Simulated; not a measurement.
## Ti3InC (Pm-3m): heat capacity C_V against temperature, fitted and tested on a withheld row

System: Ti3InC (Pm-3m), 3 Ti, 1 In and 1 C in the cell. Cell as run: a = 4.198, b = 4.198, c = 4.198 Å, angles 90.0, 90.0, 90.0°, 5 atoms. From the study “Lattice dynamics of Ti3InC (Pm-3m)”.

Method: DFT PBEsol, scalar-relativistic, plane waves, PAW; PAW set soft_1. Settings shared by all rows: cutoff 420 eV, 8×8×8 k-mesh, 4×4×4 q-mesh, Methfessel-Paxton occupations, smearing width 0.2 eV, PAW set soft 1. The phonon runs are without spin polarisation, although the cell has an odd electron count. These are harmonic frequencies at zero temperature: anharmonic shifts, linewidths and thermal expansion are left out.

Harmonic thermodynamic functions per atom, from the density of states. Interpolated from a 4×4×4 q mesh.

Results; the value marked ? is withheld:

```
temperature (K)  heat capacity C_V (J/mol-atom/K)
              0                              0.00
             50                              3.72
            100                             10.78
            200                             17.75
            300                             20.78
            400                             22.31
            500                             23.16
            600                             23.66
            700                                 ?
            800                             24.19
            900                             24.34
           1000                             24.46
```

Q: Fit the rows given and predict the heat capacity C_V at temperature = 700 K.

**Law.** At high temperature the harmonic heat capacity approaches 3R as C_V = 3R (1 − Θ²/20T² + b/T⁴), a parabola in 1/T², with Θ the second-moment Debye temperature. Only rows above 0.85 × 3R are used. In symbols, C_V = c0 + c1 w + c2 w², w = 10⁴/T², with heat capacity C_V in J/mol-atom/K.

**Fit.** Least squares on 6 rows gives c0 = 24.9275, c1 = -48.569 and c2 = 107.284.

```
temperature (K)         w  computed     fit  computed − fit
            400    0.0625     22.31  22.311          -0.001
            500      0.04     23.16  23.156           0.004
            600  0.027778     23.66  23.661          -0.001
            800  0.015625     24.19  24.195          -0.005
            900  0.012346     24.34  24.344          -0.004
           1000      0.01     24.46  24.453           0.007
```

The intercept, 24.93, stands against 3R = 24.94 J/(mol K). From the linear term, Θ = √(−20 × 10⁴ c1 / c0) = 624 K.

**Prediction.** At temperature = 700 K, w = 0.020408, so the law predicts 23.981 J/mol-atom/K. The computed value is 23.98 J/mol-atom/K, within one unit of its last digit of the prediction. The row lies between fitted rows, so this is an interpolation. The miss is of the size of the rounding of the printed values.

Cost of the run (DFPT phonons, PBEsol, Ti3InC, 5 atoms, k-mesh 8×8×8, cutoff 420 eV, q-mesh 4×4×4): 21 min of wall time on 4 threads of Arm Neoverse V1, shared host.

[Logs are printed without paths, hosts, clocks, repeated set-up lines and the standing remarks that a program may print on its own settings, such as how far it seeks lower states.]

[Hosts, paths, dates, database ids (printed as entryN), source tags and the programs' standing remarks are cut or masked in the printed files.]
